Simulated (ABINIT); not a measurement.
Related calculations, starting from BN (P6_3mc).

The database entry behind the starting cell has ideal inner coordinates that were not refined, so it need not match the best structure at ambient conditions.

```xyz
4
Lattice="2.5360 0.0000 0.0000 -1.2680 2.1962 0.0000 0.0000 0.0000 4.1990" Properties=species:S:1:pos:R:3 pbc="T T T"
B     1.2680    0.7321    0.0000
B     0.0000    1.4642    2.0995
N     1.2680    0.7321    1.5746
N     0.0000    1.4642    3.6741
```

The cell and positions come from the Crystallography Open Database and are kept as given unless a step says otherwise. This is not the form that BN usually takes at ambient conditions.

One G0W0 run on PBE (6×6×4 mesh, 136 bands, screening to 244.9 eV, Godby-Needs plasmon pole) corrected all points of the mesh. The rows give the highest filled level at some of them and its correction, each set counted from its own valence top. Program: ABINIT 10.8.3.

```csv
k point,PBE level (eV),correction (eV)
"(0.333, 0.333, 0.000)",-5.445,-0.589
"(0.167, 0.167, 0.500)",-3.494,-0.396
"(0.333, 0.167, 0.250)",-3.042,-0.324
"(0.167, 0.167, 0.250)",-2.09,-0.220
"(0.000, 0.000, 0.250)",-0.3777,-0.047
```

**Question.** Fit the values against the PBE level by a straight line and predict the withheld point, (0.000, 0.000, 0.500) (PBE level = -1.181). How good is the prediction?

Least squares: the means are x = -2.89 and y = -0.315 eV; Σ(x − x̄)(y − ȳ) = 1.5 and Σ(x − x̄)² = 13.87, so the slope is 0.1082.

correction: -0.003 +0.1082 x eV, with an r.m.s. residual of 0.009 eV. It predicts -0.131 eV; the run gave -0.142 eV, a miss of −0.011 eV, 2 % of the range of the series. The prediction is good.

A rigid shift has slope zero. Here the highest filled band is stretched by 10.8 %, and over these points the correction spans 0.54 eV.

Limits: not at the basis limit; coarse k mesh.

Measured cost of this study's runs, whether or not they are used above (ABINIT, PBE, BN, 4 atoms, cutoff 36 Ha), all on 8 MPI ranks of Intel Xeon 6975P-C (Granite Rapids), shared host:

| run | k-mesh | bands | screening cutoff | frequencies | wall time |
| --- | --- | --- | --- | --- | --- |
| SCF | 9×9×6 | – | – | – | 4.3 s |
| states at fixed density | 6×6×4 | 144 | – | – | 7.6 s |
| screening | 6×6×4 | 136 | 9 Ha | plasmon pole | 37 s |
| G0W0 self-energy | 6×6×4 | 136 | 9 Ha | plasmon pole | 11 min |

Each time is that of one step. Some steps read the files of earlier runs, which need not all be listed here.

[Paths, hosts, dates, memory and timing lines, banners, echoed tables and standing remarks are left out of the program output.]

[Logs are printed without paths, hosts, clocks, repeated set-up lines and the standing remarks that a program may print on its own settings, such as how far it seeks lower states.]

[Runs of the session that timed out or met a known fault of the program may be left out.]

[Hosts, paths, dates, database ids (printed as entryN), source tags and the programs' standing remarks are cut or masked in the printed files.]

[G0W0 gaps are taken among the corrected bands and points alone; a level outside them can change the order at an edge.]

[Where the unnamed code stands beside ABINIT at settings called matched, ABINIT's density can come from a denser mesh and the files from another edition; pairs whose starting gaps differed by over 0.03 eV were left out, so agreement reads better than it is.]
